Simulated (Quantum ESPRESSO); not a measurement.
# Angle-resolved view of monolayer ScCl, part 3 of 12

Aim: the bands that angle-resolved photoemission would see on monolayer ScCl, and the vacuum level.

Quantum ESPRESSO 7.5; DFT, PBEsol, plane waves, ultrasoft GBRV pseudopotentials, scalar-relativistic.

So far. Step 2 (The crystal that the slab is cut from): The run ends at a pressure of -1.74 GPa, with forces up to 0.42 eV/Å.

## 4. Self-consistent run

The self-consistent run comes first.

Input file scf.in:

```
&control
  calculation = 'scf'
  prefix = 'pes'
  outdir = './tmp'
  pseudo_dir = './pp'
  tprnfor = .true.
/
&system
  ibrav = 0
  nat = 4
  ntyp = 2
  ecutwfc = 40.0
  ecutrho = 200.0
  occupations = 'smearing'
  nbnd = 26
  smearing = 'fd'
  degauss = 0.00147
/
&electrons
  conv_thr = 2.4e-08
  mixing_beta = 0.3
  electron_maxstep = 120
  mixing_mode = 'local-TF'
/
ATOMIC_SPECIES
Cl 35.4500 cl_pbesol_v1.4.uspp.F.UPF
Sc 44.9559 sc_pbesol_v1.uspp.F.UPF
CELL_PARAMETERS angstrom
 3.410542070 -0.000000000 0.000000000
 -1.705271030 2.953616070 0.000000000
 0.000000000 0.000000000 20.801412000
ATOMIC_POSITIONS crystal
Cl 0.333333330 0.666666670 0.637099900
Sc 0.000000000 0.000000000 0.560257410
Sc 0.666666670 0.333333330 0.439742590
Cl 0.333333330 0.666666670 0.362900100
K_POINTS automatic
12 12 1 0 0 0
```

Started as:

```sh
$ OMP_NUM_THREADS=1 mpirun -n 4 pw.x -nk 4 -in scf.in > scf.out
```

Output:

```text
[banner, memory and clock lines left out]
Program PWSCF v.7.5 starts

          URL

     Message from routine setup:
     using ibrav=0 with symmetry is DISCOURAGED, use correct ibrav instead

     G-vector sticks info

     bravais-lattice index     =            0
     lattice parameter (alat)  =       6.4450  a.u.
     unit-cell volume          =    1414.0569 (a.u.)^3
     number of atoms/cell      =            4
     number of atomic types    =            2
     number of electrons       =        36.00
     number of Kohn-Sham states=           26
     kinetic-energy cutoff     =      40.0000  Ry
     charge density cutoff     =     200.0000  Ry
     scf convergence threshold =      2.4E-08
     mixing beta               =       0.3000
     number of iterations used =            8  local-TF  mixing
     Exchange-correlation= SLA  PW   PSX  PSC
                           (   1   4  10   8   0   0   0)

     celldm(1)=   6.444990  celldm(2)=   0.000000  celldm(3)=   0.000000
     celldm(4)=   0.000000  celldm(5)=   0.000000  celldm(6)=   0.000000

     crystal axes: (cart. coord. in units of alat)
               a(1) = (   1.000000  -0.000000   0.000000 )
               a(2) = (  -0.500000   0.866025   0.000000 )
               a(3) = (   0.000000   0.000000   6.099151 )

     reciprocal axes: (cart. coord. in units 2 pi/alat)
               b(1) = (  1.000000  0.577350 -0.000000 )
               b(2) = (  0.000000  1.154701 -0.000000 )
               b(3) = ( -0.000000 -0.000000  0.163957 )

     PseudoPot. # 1 for Cl read from file:
     ./pp/cl_pbesol_v1.4.uspp.F.UPF
     Pseudo is Ultrasoft + core correction, Zval =  7.0
     Generated by new atomic code, or converted to UPF format
     Using radial grid of  909 points,  6 beta functions with:
                l(1) =   0
                l(2) =   0
                l(3) =   1
                l(4) =   1
                l(5) =   2
                l(6) =   2
     Q(r) pseudized with  8 coefficients,  rinner =    1.300   1.300   1.300
                                                       1.300   1.300

     PseudoPot. # 2 for Sc read from file:
     ./pp/sc_pbesol_v1.uspp.F.UPF
     Pseudo is Ultrasoft + core correction, Zval = 11.0
     Generated by new atomic code, or converted to UPF format
     Using radial grid of  849 points,  6 beta functions with:
                l(1) =   0
                l(2) =   0
                l(3) =   1
                l(4) =   1
                l(5) =   2
                l(6) =   2
     Q(r) pseudized with  6 coefficients,  rinner =    1.200   1.200   1.200
                                                       1.200   1.200

     atomic species   valence    mass     pseudopotential
     Cl                7.00    35.45000     Cl( 1.00)
     Sc               11.00    44.95590     Sc( 1.00)

     12 Sym. Ops., with inversion, found ( 6 have fractional translation)

   Cartesian axes

     site n.     atom                  positions (alat units)
         1        Cl     tau(   1) = (  -0.0000000   0.5773503   3.8857687  )
         2        Sc     tau(   2) = (   0.0000000   0.0000000   3.4170947  )
         3        Sc     tau(   3) = (   0.5000000   0.2886751   2.6820566  )
         4        Cl     tau(   4) = (  -0.0000000   0.5773503   2.2133826  )

     number of k points=    19  Fermi-Dirac smearing, width (Ry)=  0.0015
                       cart. coord. in units 2pi/alat
        k(    1) = (   0.0000000   0.0000000   0.0000000), wk =   0.0138889
        k(    2) = (   0.0000000   0.0962250   0.0000000), wk =   0.0833333
        k(    3) = (   0.0000000   0.1924501   0.0000000), wk =   0.0833333
        k(    4) = (   0.0000000   0.2886751   0.0000000), wk =   0.0833333
        k(    5) = (   0.0000000   0.3849002   0.0000000), wk =   0.0833333
        k(    6) = (   0.0000000   0.4811252   0.0000000), wk =   0.0833333
        k(    7) = (   0.0000000  -0.5773503   0.0000000), wk =   0.0416667
        k(    8) = (   0.0833333   0.1443376   0.0000000), wk =   0.0833333
        k(    9) = (   0.0833333   0.2405626   0.0000000), wk =   0.1666667
        k(   10) = (   0.0833333   0.3367877   0.0000000), wk =   0.1666667
        k(   11) = (   0.0833333   0.4330127   0.0000000), wk =   0.1666667
        k(   12) = (   0.0833333   0.5292377   0.0000000), wk =   0.1666667
        k(   13) = (   0.1666667   0.2886751   0.0000000), wk =   0.0833333
        k(   14) = (   0.1666667   0.3849002   0.0000000), wk =   0.1666667
        k(   15) = (   0.1666667   0.4811252   0.0000000), wk =   0.1666667
        k(   16) = (   0.1666667   0.5773503   0.0000000), wk =   0.0833333
        k(   17) = (   0.2500000   0.4330127   0.0000000), wk =   0.0833333
        k(   18) = (   0.2500000   0.5292377   0.0000000), wk =   0.1666667
        k(   19) = (   0.3333333   0.5773503   0.0000000), wk =   0.0277778

     Dense  grid:    67707 G-vectors     FFT dimensions: (  30,  30, 180)

     Smooth grid:    48129 G-vectors     FFT dimensions: (  27,  27, 160)

     Check: negative core charge=   -0.000002

     Initial potential from superposition of free atoms

     starting charge      35.9955, renormalised to      36.0000

     negative rho (up, down):  2.909E-02 0.000E+00
     Starting wfcs are   34 randomized atomic wfcs

     per-process dynamical memory:    57.9 Mb

     Self-consistent Calculation

     iteration #  1     ecut=    40.00 Ry     beta= 0.30
     Davidson diagonalization with overlap
     ethr =  1.00E-02,  avg # of iterations =  2.0

     Threshold (ethr) on eigenvalues was too large:
     Diagonalizing with lowered threshold

     Davidson diagonalization with overlap
     ethr =  4.45E-04,  avg # of iterations =  2.9

     negative rho (up, down):  2.859E-02 0.000E+00

     total energy              =    -255.34764061 Ry
     estimated scf accuracy    <       0.20731943 Ry

     iteration #  2     ecut=    40.00 Ry     beta= 0.30
     Davidson diagonalization with overlap
     ethr =  5.76E-04,  avg # of iterations =  1.0

     negative rho (up, down):  2.937E-02 0.000E+00

     total energy              =    -255.28629274 Ry
     estimated scf accuracy    <       0.16370057 Ry

     iteration #  3     ecut=    40.00 Ry     beta= 0.30
     Davidson diagonalization with overlap
     ethr =  4.55E-04,  avg # of iterations =  3.2

     negative rho (up, down):  2.864E-02 0.000E+00

     total energy              =    -255.31219959 Ry
     estimated scf accuracy    <       0.02914931 Ry

     iteration #  4     ecut=    40.00 Ry     beta= 0.30
     Davidson diagonalization with overlap
[...]
estimated scf accuracy    <       0.00390545 Ry

     iteration #  6     ecut=    40.00 Ry     beta= 0.30
     Davidson diagonalization with overlap
     ethr =  1.08E-05,  avg # of iterations =  4.3

     negative rho (up, down):  2.882E-02 0.000E+00

     total energy              =    -255.31299887 Ry
     estimated scf accuracy    <       0.00332429 Ry

     iteration #  7     ecut=    40.00 Ry     beta= 0.30
     Davidson diagonalization with overlap
     ethr =  9.23E-06,  avg # of iterations =  2.0

     negative rho (up, down):  2.831E-02 0.000E+00

     total energy              =    -255.31291751 Ry
     estimated scf accuracy    <       0.00127243 Ry

     iteration #  8     ecut=    40.00 Ry     beta= 0.30
     Davidson diagonalization with overlap
     ethr =  3.53E-06,  avg # of iterations =  3.7

     negative rho (up, down):  3.408E-02 0.000E+00

     total energy              =    -255.31302706 Ry
     estimated scf accuracy    <       0.00078846 Ry

     iteration #  9     ecut=    40.00 Ry     beta= 0.30
     Davidson diagonalization with overlap
     ethr =  2.19E-06,  avg # of iterations =  3.4

     negative rho (up, down):  3.092E-02 0.000E+00

     total energy              =    -255.31309963 Ry
     estimated scf accuracy    <       0.00014496 Ry

     iteration # 10     ecut=    40.00 Ry     beta= 0.30
     Davidson diagonalization with overlap
     ethr =  4.03E-07,  avg # of iterations =  2.4

     negative rho (up, down):  3.031E-02 0.000E+00

     total energy              =    -255.31311268 Ry
     estimated scf accuracy    <       0.00008277 Ry

     iteration # 11     ecut=    40.00 Ry     beta= 0.30
     Davidson diagonalization with overlap
     ethr =  2.30E-07,  avg # of iterations =  2.0

     negative rho (up, down):  2.921E-02 0.000E+00

     total energy              =    -255.31312429 Ry
     estimated scf accuracy    <       0.00001458 Ry

     iteration # 12     ecut=    40.00 Ry     beta= 0.30
     Davidson diagonalization with overlap
     ethr =  4.05E-08,  avg # of iterations =  3.1

     negative rho (up, down):  2.921E-02 0.000E+00

     total energy              =    -255.31312586 Ry
     estimated scf accuracy    <       0.00000410 Ry

     iteration # 13     ecut=    40.00 Ry     beta= 0.30
     Davidson diagonalization with overlap
     ethr =  1.14E-08,  avg # of iterations =  2.1

     negative rho (up, down):  2.921E-02 0.000E+00

     total energy              =    -255.31312645 Ry
     estimated scf accuracy    <       0.00000029 Ry

     iteration # 14     ecut=    40.00 Ry     beta= 0.30
     Davidson diagonalization with overlap
     ethr =  8.12E-10,  avg # of iterations =  5.1

     negative rho (up, down):  2.920E-02 0.000E+00

     total energy              =    -255.31312664 Ry
     estimated scf accuracy    <       0.00000012 Ry

     iteration # 15     ecut=    40.00 Ry     beta= 0.30
     Davidson diagonalization with overlap
     ethr =  3.34E-10,  avg # of iterations =  2.1

     negative rho (up, down):  2.920E-02 0.000E+00

     End of self-consistent calculation

          k = 0.0000 0.0000 0.0000 (  6091 PWs)   bands (ev):

   -48.5577 -48.5191 -27.4113 -27.1944 -27.1900 -27.1900 -27.1499 -27.1499
   -16.2075 -16.1897  -5.2578  -4.9461  -3.0605  -3.0605  -3.0297  -3.0297
    -1.1425   0.8495   2.2844   2.2844   2.3813   2.8335   2.8335   3.1070
     3.1070   4.0899

          k = 0.0000 0.0962 0.0000 (  6075 PWs)   bands (ev):

   -48.5554 -48.5180 -27.4049 -27.2267 -27.1945 -27.1740 -27.1649 -27.1524
   -16.1711 -16.1555  -5.1831  -4.8939  -3.3013  -3.2809  -3.0995  -3.0682
    -1.0467   0.8558   2.1096   2.3042   2.4355   2.7928   2.8910   3.1056
     3.1978   3.9989

          k = 0.0000 0.1925 0.0000 (  6087 PWs)   bands (ev):

   -48.5491 -48.5151 -27.3880 -27.2761 -27.2103 -27.2066 -27.1641 -27.1594
   -16.0703 -16.0598  -4.9810  -4.7560  -3.9107  -3.8276  -3.2035  -3.1731
    -0.8707   0.8372   1.7439   2.3988   2.4101   2.8342   3.0639   3.2149
     3.4100   4.0606

          k = 0.0000 0.2887 0.0000 (  6075 PWs)   bands (ev):

   -48.5401 -48.5114 -27.3702 -27.3338 -27.2611 -27.2228 -27.1694 -27.1648
   -15.9290 -15.9236  -4.7187  -4.6306  -4.5889  -4.4259  -3.3405  -3.3141
    -0.6696   0.7738   1.3544   2.2071   2.5809   3.1216   3.3438   3.4752
     3.6578   4.3460

          k = 0.0000 0.3849 0.0000 (  6049 PWs)   bands (ev):

   -48.5305 -48.5083 -27.3898 -27.3780 -27.2789 -27.2386 -27.1797 -27.1730
   -15.7835 -15.7795  -5.1776  -5.1144  -4.4635  -4.3707  -3.4734  -3.4505
    -0.3893   0.6844   1.0367   1.9925   2.7809   3.5586   3.6847   3.8534
     3.9132   4.4442

          k = 0.0000 0.4811 0.0000 (  6030 PWs)   bands (ev):

   -48.5227 -48.5069 -27.4278 -27.4099 -27.2596 -27.2500 -27.1873 -27.1873
[...]
4.2469   4.5081

          k = 0.0000-0.5774 0.0000 (  6006 PWs)   bands (ev):

[...]
4.4363   4.5301

          k = 0.0833 0.1443 0.0000 (  6091 PWs)   bands (ev):

[...]
3.3174   4.1379

          k = 0.0833 0.2406 0.0000 (  6084 PWs)   bands (ev):

[...]
3.5771   4.1726

          k = 0.0833 0.3368 0.0000 (  6066 PWs)   bands (ev):

[...]
3.9238   4.2951

          k = 0.0833 0.4330 0.0000 (  6022 PWs)   bands (ev):

[...]
4.2179   4.4530

          k = 0.0833 0.5292 0.0000 (  6012 PWs)   bands (ev):

[...]
4.3695   4.5533

          k = 0.1667 0.2887 0.0000 (  6053 PWs)   bands (ev):

[...]
3.9388   4.1822

          k = 0.1667 0.3849 0.0000 (  6032 PWs)   bands (ev):

[...]
4.2357   4.3844

          k = 0.1667 0.4811 0.0000 (  6017 PWs)   bands (ev):

[...]
4.3553   4.5928

          k = 0.1667 0.5774 0.0000 (  6004 PWs)   bands (ev):

[...]
4.2982   4.6706

          k = 0.2500 0.4330 0.0000 (  6004 PWs)   bands (ev):

[...]
-15.6322 -15.6320  -5.2649  -5.2397  -4.2749  -4.2656  -4.2405  -4.1603
     0.0582   0.7609   0.8081   2.7894   2.8414   3.0552   3.5709   4.3277
     4.3406   4.6182

          k = 0.2500 0.5292 0.0000 (  6027 PWs)   bands (ev):

   -48.5141 -48.5075 -27.4013 -27.3784 -27.3359 -27.2801 -27.2129 -27.1884
   -15.5761 -15.5752  -5.2848  -5.2819  -4.5242  -4.4979  -4.1785  -4.1403
     0.3188   0.7022   0.7606   2.7344   2.9861   3.3755   3.7974   4.0943
     4.2291   4.8435

          k = 0.3333 0.5774 0.0000 (  6024 PWs)   bands (ev):

   -48.5100 -48.5100 -27.3860 -27.3609 -27.3609 -27.3055 -27.1998 -27.1998
   -15.5559 -15.5542  -5.1077  -5.1077  -4.8126  -4.8125  -4.1591  -4.1193
     0.4020   0.7363   0.7363   3.0510   3.0510   3.2823   3.8295   3.8295
     4.1382   5.0097

     the Fermi energy is     0.7761 ev

!    total energy              =    -255.31312666 Ry
     estimated scf accuracy    <          8.7E-09 Ry
     smearing contrib. (-TS)   =      -0.00117806 Ry
     internal energy E=F+TS    =    -255.31194860 Ry

     The total energy is F=E-TS. E is the sum of the following terms:
     one-electron contribution =   -1342.91689524 Ry
     hartree contribution      =     672.04947783 Ry
     xc contribution           =     -45.21900605 Ry
     ewald contribution        =     460.77447485 Ry

     convergence has been achieved in  15 iterations

     negative rho (up, down):  2.920E-02 0.000E+00

     Forces acting on atoms (cartesian axes, Ry/au):

     atom    1 type  1   force =    -0.00000000    0.00000000    0.00355346
     atom    2 type  2   force =     0.00000000   -0.00000000    0.00110071
     atom    3 type  2   force =     0.00000000    0.00000000   -0.00110071
     atom    4 type  1   force =    -0.00000000   -0.00000000   -0.00355346

     Total force =     0.005261     Total SCF correction =     0.000344

     XML data file, charge density, pseudopotentials, collected wavefunctions

                                        0.00s GPU  (     321 calls)
```

Run time: 23 s. Hardware: 4 MPI ranks of Intel Xeon 6975P-C (Granite Rapids), shared host; 92 s of CPU time.

Numbers from this step:

```
free energy  : -3473.7121 eV
Fermi energy : 0.7761 eV
```

## 5. Planar potential and vacuum level

pp.x writes the bare plus Hartree potential and average.x takes its planar mean, whose flat part in the vacuum is the vacuum level.

Input file pp.in:

```
&inputpp
  prefix = 'pes'
  outdir = './tmp'
  filplot = 'v.dat'
  plot_num = 11
/
```

Input file average.in:

```
1
v.dat
1.0
400
3
3.779
```

Started as:

```sh
$ OMP_NUM_THREADS=1 pp.x -in pp.in > pp.out
$ OMP_NUM_THREADS=1 average.x < average.in > average.out
```

Output:

```text
[banner, memory and clock lines left out]
Program POST-PROC v.7.5 starts

          URL

     ./tmp/pes.save/

     IMPORTANT: XC functional enforced from input :
     Exchange-correlation= PBESOL
                           (   1   4  10   8   0   0   0)
     Any further DFT definition will be discarded
     Please, verify this is what you really want

     G-vector sticks info

     Check: negative core charge=   -0.000002

     negative rho (up, down):  2.920E-02 0.000E+00

     Calling punch_plot, plot_num =  11
     Writing data to file  v.dat
     Message from routine chdens:
     namelist plot not found or invalid, exiting
```

It took 3.2 s on 1 MPI rank.

Numbers from this step:

```yaml
work_function_upper_face: 4.486 eV
work_function_lower_face: 4.486 eV
```

The planar mean, electrostatic potential oscillates, so the rows of the table below give means over windows of 1 Å about each position, cut where the curve ends. Its maxima inside the range that stand out by 2 % of the span (Å: eV): 8.3: -4.41, 10.4: 1.14, 12.5: -4.41. Its minima: 7.6: -14.4, 9.2: -11.8, 11.6: -11.8, 13.2: -14.4.

From the Fermi level. Planar mean, electrostatic potential against z; means over each step:

```tsv
z (Å)	planar mean, electrostatic potential (eV)
0	4.49
1	4.49
2	4.49
3	4.49
4	4.49
5	4.47
6	4.14
7	-3.86
8	-8.57
9	-9.87
10	-2.06
11	-4.25
12	-8.88
13	-10.1
14	-0.644
15	4.31
16	4.48
17	4.49
18	4.49
19	4.49
20	4.49
```

(Continued in part 4 of 12.)

[Logs are printed without paths, hosts, clocks, repeated set-up lines and the standing remarks that a program may print on its own settings, such as how far it seeks lower states.]

[Hosts, paths, dates, database ids (printed as entryN), source tags and the programs' standing remarks are cut or masked in the printed files.]

[Maps of the electrostatic potential energy from the unnamed code leave out the sawtooth potential of an applied field or a dipole correction, so their vacuum need not be flat; work functions include it.]
